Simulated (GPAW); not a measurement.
# Local fields in the dielectric function of InS (Pnnm)

Aim: the dielectric function of InS (Pnnm), with and without local fields.

Calculated with GPAW 26.7.0; LDA and many-body steps on it, plane waves.

The database entry behind the starting cell differs from later determinations by our own check (old, unrefined inner coordinates), so it need not match the best structure at ambient conditions.

## (1) Set-up

The structure is orthorhombic, space group Pnnm (No. 58). The conventional cell has a = 4.443 Å, b = 10.642 Å, c = 3.940 Å, α = 90.00°, β = 90.00°, γ = 90.00°. Nearest to In lie 3 S at 2.56 to 2.58 Å and 1 In at 2.80 Å. Nearest to S lie 3 In at 2.56 to 2.58 Å. Farther neighbours and most contacts between anions are not listed.

Coordinates:

```cif
data_structure
_symmetry_space_group_name_H-M 'P 1'
_symmetry_Int_Tables_number 1
_cell_length_a 4.4430
_cell_length_b 10.6420
_cell_length_c 3.9400
_cell_angle_alpha 90.000
_cell_angle_beta 90.000
_cell_angle_gamma 90.000
_cell_volume 186.29
loop_
_atom_site_label
_atom_site_type_symbol
_atom_site_fract_x
_atom_site_fract_y
_atom_site_fract_z
_atom_site_occupancy
In1 In 0.12500 0.12100 0.00000 1
In2 In 0.87500 0.87900 0.00000 1
In3 In 0.62500 0.37900 0.50000 1
In4 In 0.37500 0.62100 0.50000 1
S5 S 0.99500 0.35500 0.00000 1
S6 S 0.00500 0.64500 0.00000 1
S7 S 0.49500 0.14500 0.50000 1
S8 S 0.50500 0.85500 0.50000 1
```

The cell and positions come from the Crystallography Open Database and are kept as given unless a step says otherwise.

## (2) Empty states on the mesh, 6×2×6 mesh, 247 bands

This step: GPAW 26.7.0; DFT, LDA, plane waves, PAW.

The sums over transitions need many empty states on a uniform mesh; this step solves for them.

Contents of run.py:

```python
import json
import numpy as np
from gpaw.mpi import world
from gpaw import GPAW

calc = GPAW('gs.gpw').fixed_density(kpts={'size': (6, 2, 6), 'gamma': True},
    nbands=288,
    convergence={'bands': 247},
    txt='nscf.txt')
calc.write('full.gpw', mode='all')
res = {}
kpts = calc.get_ibz_k_points()
res['kpts'] = kpts
res['eigenvalues'] = [calc.get_eigenvalues(kpt=k) for k in range(len(kpts))]
res['n_electrons'] = calc.get_number_of_electrons()

if world.rank == 0:
    with open('result.json', 'w') as f:
        json.dump(res, f, default=lambda x: x.tolist())
```

On the command line:

```bash
mpirun -n 4 gpaw python run.py
```

Numbers of over 12 decimals in the logs are rounded to 6 here.

The program printed:

```text
Diagonalizing LCAO Hamiltonian
Converting LCAO to pw mode
convergence criteria:
- Maximum integral of absolute [eigenst]ate change: 4e-08 eV^2 / valence electron
maximum number of iterations: 100

SCF iterations
|iter     |     time |      energy | eigst |  dens |
|iter:   1|  |             | +3.94 |       |
|iter:   2|  |             | +2.76 |       |
|iter:   3|  |             | +1.66 |       |
[...]
|iter:  17|  |             | -6.92 |       |
|iter:  18|  |             | -7.34 |       |
|iter:  19|  |             | -7.55c|       |
SCF steps: 19
  __  _  _
 | _ |_)|_||  |
 |__||  | ||/\| - 26.7.0

Input parameters:
  mode=PW(ecut=450.000000),
  convergence={'bands': 247},
  gpts=array([24, 54, 20]),
  kpts=MonkhorstPack(size=(6, 2, 6), gamma=True),
  maxiter=100,
  nbands=288,
  occupations=Occupations(name='fermi-dirac', width=0.001, fixmagmom=False),
  parallel={},
  xc=XC(name='LDA')
# Writing to full.gpw (mode='all')
  [... matrices ...]

timing:  # [seconds]
  Total: 0.450  # ━━━━━━━━━━━━━━━━━━━━━━━━━━━━━━━━━━━━━━━━━━━━━━━━━━━━━━━━━━━
```

It took 5.7 min on 4 MPI ranks of Intel Xeon Platinum 8259CL at 2.50GHz (Skylake/Cascade Lake), shared host; peak memory 1.7 GiB; 23 min of CPU time.

This step gave:

- gap: 0.9230 eV
- k of the valence top: 0.3333, 0, 0
- k of the conduction bottom: 0.5, 0.5, 0.5
- least direct gap: 1.589 eV
- k points computed: 32
- lowest point of the top converged band, above the valence top: 53.9433 eV

On this mesh the gap is 0.923 eV.

## (3) RPA response

The response function is computed on a frequency grid, with local fields up to the given cutoff.

This step: linear response, RPA, on LDA, plane waves, PAW.

Contents of run.py:

```python
import json
import numpy as np
from gpaw.mpi import world
from gpaw.response.df import DielectricFunction

df = DielectricFunction('full.gpw',
    ecut=50,
    nbands=247,
    eta=0.2,
    frequencies={'type': 'nonlinear', 'domega0': 0.05, 'omega2': 10.0},
    intraband=False,
    txt='df.txt')
res = {'optical': {}, 'eels': []}
for d in 'xyz':
    y0, y = df.get_dielectric_function(direction=d, xc='RPA', filename=None)
    res['optical'][d] = [y0.real, y0.imag, y.real, y.imag]
res['w'] = df.get_frequencies()
for q_c in [[0.1666666667, 0, 0], [0.5, 0, 0], [0.8333333333, 0, 0], [1.1666666667, 0, 0]]:
    res['eels'].append(df.get_eels_spectrum(q_c=q_c, xc='RPA', filename=None))

if world.rank == 0:
    with open('result.json', 'w') as f:
        json.dump(res, f, default=lambda x: x.tolist())
```

On the command line:

```bash
mpirun -n 4 gpaw python run.py
```

The program printed:

```text
Using integrator: PointIntegrator
NonLinearFrequencyDescriptor(from 0.000 to 70.750 eV, 361 points)
Nonperiodic BCs:  [False False False]
Using integrator: PointIntegrator
NonLinearFrequencyDescriptor(from 0.000 to 70.750 eV, 361 points)
Nonperiodic BCs:  [False False False]

Calculating chi0 body with:
    Ground state adapter containing:
    Number of spins: 1
    Number of kpoints: 72
    Number of irreducible kpoints: 32
    Number of completely occupied states: 38
    Number of partially occupied states: 38
    Occupied states memory: 15.029296875 M / cpu

    Linear response parametrization:
    q_c: [0.0, 0.0, 0.0]
    Number of frequency points: 361
    Planewave cutoff: 50.0
    Number of bands: 247
    Number of planewaves: 149
    Broadening (eta): 0.2
    comm.size: 4
    kncomm.size: 4
    blockcomm.size: 1

    Memory estimate of potentially large arrays:
        chi0_wGG: 122.292496 M / cpu
Integrating chi0 body.

Symmetries of q_c:
    Direct symmetries (Uq -> q): 4
    Indirect symmetries (TUq -> q): 0
In total 4 allowed symmetries.

  [... matrices ...]
32 groups of equivalent kpoints. 55.555556% reduction.

Integral kind: spectral function

Calculating chi0 optical extensions with:
    Ground state adapter containing:
    Number of spins: 1
    Number of kpoints: 72
    Number of irreducible kpoints: 32
    Number of completely occupied states: 38
    Number of partially occupied states: 38
    Occupied states memory: 15.029296875 M / cpu

    Linear response parametrization:
    Number of frequency points: 361
    Planewave cutoff: 50.0
    Number of bands: 247
    Number of planewaves: 149
    Broadening (eta): 0.2
Integrating chi0 head and wings.

Symmetries of q_c:
    Direct symmetries (Uq -> q): 4
    Indirect symmetries (TUq -> q): 0
In total 4 allowed symmetries.

  [... matrices ...]
32 groups of equivalent kpoints. 55.555556% reduction.

Integral kind: spectral function wings

Calculating chi0 body with:
    Ground state adapter containing:
    Number of spins: 1
    Number of kpoints: 72
    Number of irreducible kpoints: 32
    Number of completely occupied states: 38
    Number of partially occupied states: 38
    Occupied states memory: 15.029296875 M / cpu

    Linear response parametrization:
    q_c: [0.1666666667, 0.0, 0.0]
    Number of frequency points: 361
    Planewave cutoff: 50.0
    Number of bands: 247
    Number of planewaves: 155
    Broadening (eta): 0.2
    comm.size: 4
    kncomm.size: 4
    blockcomm.size: 1

    Memory estimate of potentially large arrays:
        chi0_wGG: 132.339859 M / cpu
Integrating chi0 body.

Symmetries of q_c:
    Direct symmetries (Uq -> q): 2
    Indirect symmetries (TUq -> q): 0
In total 2 allowed symmetries.

  [... matrices ...]
48 groups of equivalent kpoints. 33.333333% reduction.

Integral kind: spectral function

[... 3 further calls ...]
```

Wall time 3.6 min (4 MPI ranks); peak memory 2.8 GiB; 15 min of CPU time.

Numbers from this step:

```
ε at zero frequency           : 11.40
the same without local fields : 12.64
```

The static value is 11.40.

The ε₂ has structure finer than the step of the table below, so its rows give means over 2 eV, whole bins alone (the curve runs from 0 to 39.8 eV). Peaks (eV: height): xx, no local fields 4.2: 13.5; xx, local fields 4.2: 12.2; yy, no local fields 2.2: 29.0; yy, local fields 2.2: 25.8; zz, no local fields 3.6: 15.5.

RPA, broadening 0.2 eV. The ε₂ by photon energy; means over each step:

```
photon energy (eV)  xx, no local fields  xx, local fields  yy, no local fields  yy, local fields  zz, no local fields  zz, local fields
                 2                 4.68              3.68                 16.0              14.7                 3.72              3.45
                 4                 11.6              10.2                 9.73              9.67                 12.5              10.9
                 6                 7.22              6.01                 6.44              4.93                 8.20              7.01
                 8                 3.54              3.24                 3.25              2.74                 3.62              3.27
                10                 2.37              2.02                 2.07              1.90                 2.06              1.88
                12                 1.13              1.05                 1.09              1.22                0.984             0.988
                14                0.671             0.723                0.589             0.659                0.604             0.611
                16                0.496             0.575                0.477             0.559                0.455             0.560
                18                0.474             0.550                0.485             0.549                0.451             0.505
                20                0.354             0.468                0.318             0.412                0.340             0.438
                22                0.214             0.339                0.221             0.313                0.208             0.294
                24                0.206             0.303                0.188             0.250                0.206             0.265
                26                0.172             0.246                0.168             0.226                0.159             0.221
                28                0.163             0.211                0.149             0.188                0.158             0.203
                30                0.138             0.161                0.137             0.153                0.136             0.169
                32                0.118             0.127                0.121             0.124                0.114             0.123
                34                0.119             0.109                0.111             0.103                0.113            0.0997
                36                0.121             0.104                0.111            0.0964                0.123            0.0988
                38                0.109            0.0920                0.110            0.0904                0.116            0.0944
```

The loss function has structure finer than the step of the table below, so its rows give means over 2 eV, whole bins alone (the curve runs from 0 to 39.8 eV). Peaks (eV: height): xx 14.8: 1.64, 20.2: 1.35; yy 14.6: 1.80, 18.8: 1.59; zz 14.0: 1.87, 20.4: 1.44.

Optical limit, local fields. The loss function by energy loss; means over each step:

```
energy loss (eV)      xx      yy      zz
               2  0.0276  0.0253  0.0175
               4  0.0802   0.111  0.0769
               6   0.168   0.193   0.140
               8   0.283   0.311   0.247
              10   0.441   0.482   0.418
              12   0.829   0.690   0.795
              14    1.38    1.45    1.56
              16    1.39    1.55    1.55
              18    1.22    1.38    1.26
              20    1.21    1.37    1.31
              22   0.987    1.06   0.963
              24   0.768   0.728   0.702
              26   0.587   0.565   0.535
              28   0.486   0.442   0.436
              30   0.347   0.330   0.360
              32   0.249   0.243   0.244
              34   0.191   0.185   0.174
              36   0.170   0.159   0.158
              38   0.143   0.141   0.144
```

RPA, local fields; q along the first reciprocal vector. The -Im 1/eps(q) by energy loss; read off at these points:

```
energy loss (eV)  q = 0.236 1/A  q = 0.707 1/A  q = 1.178 1/A  q = 1.650 1/A
            0.00              0              0              0              0
            2.50         0.0332         0.0200         0.0136         0.0126
            5.00          0.109         0.0969         0.0757         0.0565
            7.50          0.240          0.180          0.134         0.0921
           10.00          0.505          0.399          0.294          0.187
           12.50          0.982          0.732          0.450          0.205
           14.60           1.46          0.755          0.405          0.236
           15.00           1.33          0.763          0.446          0.245
           17.50           1.13          0.974          0.647          0.375
           20.00           1.14           1.21          0.811          0.532
           20.40           1.14           1.26          0.931          0.552
           22.50          0.761          0.998           1.01          0.584
           23.60          0.739          0.939           1.05          0.708
           25.00          0.641          0.724          0.897          0.710
           25.80          0.548          0.583          0.845          0.755
           27.50          0.493          0.500          0.641          0.635
           30.00          0.352          0.355          0.446          0.604
           32.50          0.254          0.256          0.319          0.460
           35.00          0.217          0.225          0.245          0.339
           37.50          0.206          0.209          0.223          0.290
```

## (4) ALDA response

This step: linear response, ALDA, on LDA, plane waves, PAW.

run.py, as its differences from that of step 3:

```diff
@@ -14,7 +14,7 @@
 for d in 'xyz':
-    y0, y = df.get_dielectric_function(direction=d, xc='RPA', filename=None)
+    y0, y = df.get_dielectric_function(direction=d, xc='ALDA', filename=None)
     res['optical'][d] = [y0.real, y0.imag, y.real, y.imag]
 res['w'] = df.get_frequencies()
-for q_c in [[0.1666666667, 0, 0], [0.5, 0, 0], [0.8333333333, 0, 0], [1.1666666667, 0, 0]]:
-    res['eels'].append(df.get_eels_spectrum(q_c=q_c, xc='RPA', filename=None))
+for q_c in [[0.8333333333, 0, 0]]:
+    res['eels'].append(df.get_eels_spectrum(q_c=q_c, xc='ALDA', filename=None))
```

On the command line:

```bash
mpirun -n 4 gpaw python run.py
```

The program printed:

```text
Using integrator: PointIntegrator
NonLinearFrequencyDescriptor(from 0.000 to 70.750 eV, 361 points)
Nonperiodic BCs:  [False False False]
Using integrator: PointIntegrator
NonLinearFrequencyDescriptor(from 0.000 to 70.750 eV, 361 points)
Nonperiodic BCs:  [False False False]

Calculating chi0 body with:
    Ground state adapter containing:
    Number of spins: 1
    Number of kpoints: 72
    Number of irreducible kpoints: 32
    Number of completely occupied states: 38
    Number of partially occupied states: 38
    Occupied states memory: 15.029296875 M / cpu

    Linear response parametrization:
    q_c: [0.0, 0.0, 0.0]
    Number of frequency points: 361
    Planewave cutoff: 50.0
    Number of bands: 247
    Number of planewaves: 149
    Broadening (eta): 0.2
    comm.size: 4
    kncomm.size: 4
    blockcomm.size: 1

    Memory estimate of potentially large arrays:
        chi0_wGG: 122.292496 M / cpu
Integrating chi0 body.

Symmetries of q_c:
    Direct symmetries (Uq -> q): 4
    Indirect symmetries (TUq -> q): 0
In total 4 allowed symmetries.

  [... matrices ...]
32 groups of equivalent kpoints. 55.555556% reduction.

Integral kind: spectral function

Calculating chi0 optical extensions with:
    Ground state adapter containing:
    Number of spins: 1
    Number of kpoints: 72
    Number of irreducible kpoints: 32
    Number of completely occupied states: 38
    Number of partially occupied states: 38
    Occupied states memory: 15.029296875 M / cpu

    Linear response parametrization:
    Number of frequency points: 361
    Planewave cutoff: 50.0
    Number of bands: 247
    Number of planewaves: 149
    Broadening (eta): 0.2
Integrating chi0 head and wings.

Symmetries of q_c:
    Direct symmetries (Uq -> q): 4
    Indirect symmetries (TUq -> q): 0
[...]
RSHE of atom 2
      (l,m)   max weight  avg weight  included
[...]
[... further lines of this kind ...]
      In total: 0.999999 of the surface norm square is covered on average
      In total: 0.999999 of the surface norm square could be covered on average

[...]
(4,-2)  0.00004625  0.00000052  yes
      (4,-1)  0.00000000  0.00000000  yes
[...]
[... further lines of this kind ...]
[...]
Calculating ALDA kernel
Calculating f(G)
    Calculating PAW corrections

[...]
Calculating ALDA kernel
Calculating f(G)
    Calculating PAW corrections

[...]
[... matrices ...]

Calculating chi0 body with:
    Ground state adapter containing:
    Number of spins: 1
    Number of kpoints: 72
    Number of irreducible kpoints: 32
    Number of completely occupied states: 38
    Number of partially occupied states: 38
    Occupied states memory: 15.029296875 M / cpu

    Linear response parametrization:
    q_c: [0.8333333333, 0.0, 0.0]
    Number of frequency points: 361
    Planewave cutoff: 50.0
    Number of bands: 247
    Number of planewaves: 155
    Broadening (eta): 0.2
    comm.size: 4
    kncomm.size: 4
    blockcomm.size: 1

    Memory estimate of potentially large arrays:
        chi0_wGG: 132.339859 M / cpu
Integrating chi0 body.

Symmetries of q_c:
    Direct symmetries (Uq -> q): 2
    Indirect symmetries (TUq -> q): 0
In total 2 allowed symmetries.

  [... matrices ...]
48 groups of equivalent kpoints. 33.333333% reduction.

Integral kind: spectral function

Calculating ALDA kernel
Calculating f(G)
    Calculating PAW corrections

[...]
RSHE of atom 6
      (l,m)   max weight  avg weight  included
      In total: 1.000000 of the surface norm square is covered on average
      In total: 1.000000 of the surface norm square could be covered on average

    RSHE of atom 7
      (l,m)   max weight  avg weight  included
      In total: 1.000000 of the surface norm square is covered on average
      In total: 1.000000 of the surface norm square could be covered on average
```

It took 2.4 min on 4 MPI ranks; peak memory 2.9 GiB; 9.8 min of CPU time.

Numbers from this step:

```
ε at zero frequency           : 11.85
the same without local fields : 12.64
```

The static value is 11.85.

The ε₂ has structure finer than the step of the table below, so its rows give means over 2.5 eV, whole bins alone (the curve runs from 0 to 39.8 eV). Peaks (eV: height): xx, no local fields 4.20: 13.5; xx, local fields 3.60: 13.0; yy, no local fields 2.20: 29.0; yy, local fields 2.20: 27.2; zz, no local fields 3.60: 15.5.

ALDA, broadening 0.2 eV. ε₂ against photon energy; means over each step:

```
photon energy (eV)  xx, no local fields  xx, local fields  yy, no local fields  yy, local fields  zz, no local fields  zz, local fields
               2.5                 7.17              6.33                 16.7              16.4                 6.83              6.73
               5.0                 9.75              8.70                 7.14              6.19                 10.5              9.42
               7.5                 4.36              3.91                 4.09              3.41                 4.74              4.21
              10.0                 2.30              2.05                 2.03              1.96                 2.06              1.90
              12.5                 1.00             0.960                0.927              1.03                0.849             0.853
              15.0                0.549             0.623                0.508             0.590                0.530             0.582
              17.5                0.483             0.573                0.491             0.568                0.444             0.515
              20.0                0.351             0.470                0.316             0.401                0.337             0.434
              22.5                0.212             0.313                0.208             0.278                0.207             0.280
              25.0                0.185             0.253                0.182             0.224                0.179             0.231
              27.5                0.166             0.193                0.152             0.177                0.158             0.189
              30.0                0.138             0.141                0.137             0.138                0.135             0.142
              32.5                0.118             0.109                0.119             0.112                0.112             0.103
              35.0                0.122             0.104                0.110            0.0975                0.119            0.0978
              37.5                0.111            0.0959                0.110            0.0937                0.119            0.0988
```

(Part 1 of 2 ends here.)

[Paths, hosts, dates, memory and timing lines, banners, echoed tables and standing remarks are left out of the program output.]

[Logs are printed without paths, hosts, clocks, repeated set-up lines and the standing remarks that a program may print on its own settings, such as how far it seeks lower states.]

[Runs of the session that timed out or met a known fault of the program may be left out.]

[Hosts, paths, dates, database ids (printed as entryN), source tags and the programs' standing remarks are cut or masked in the printed files.]
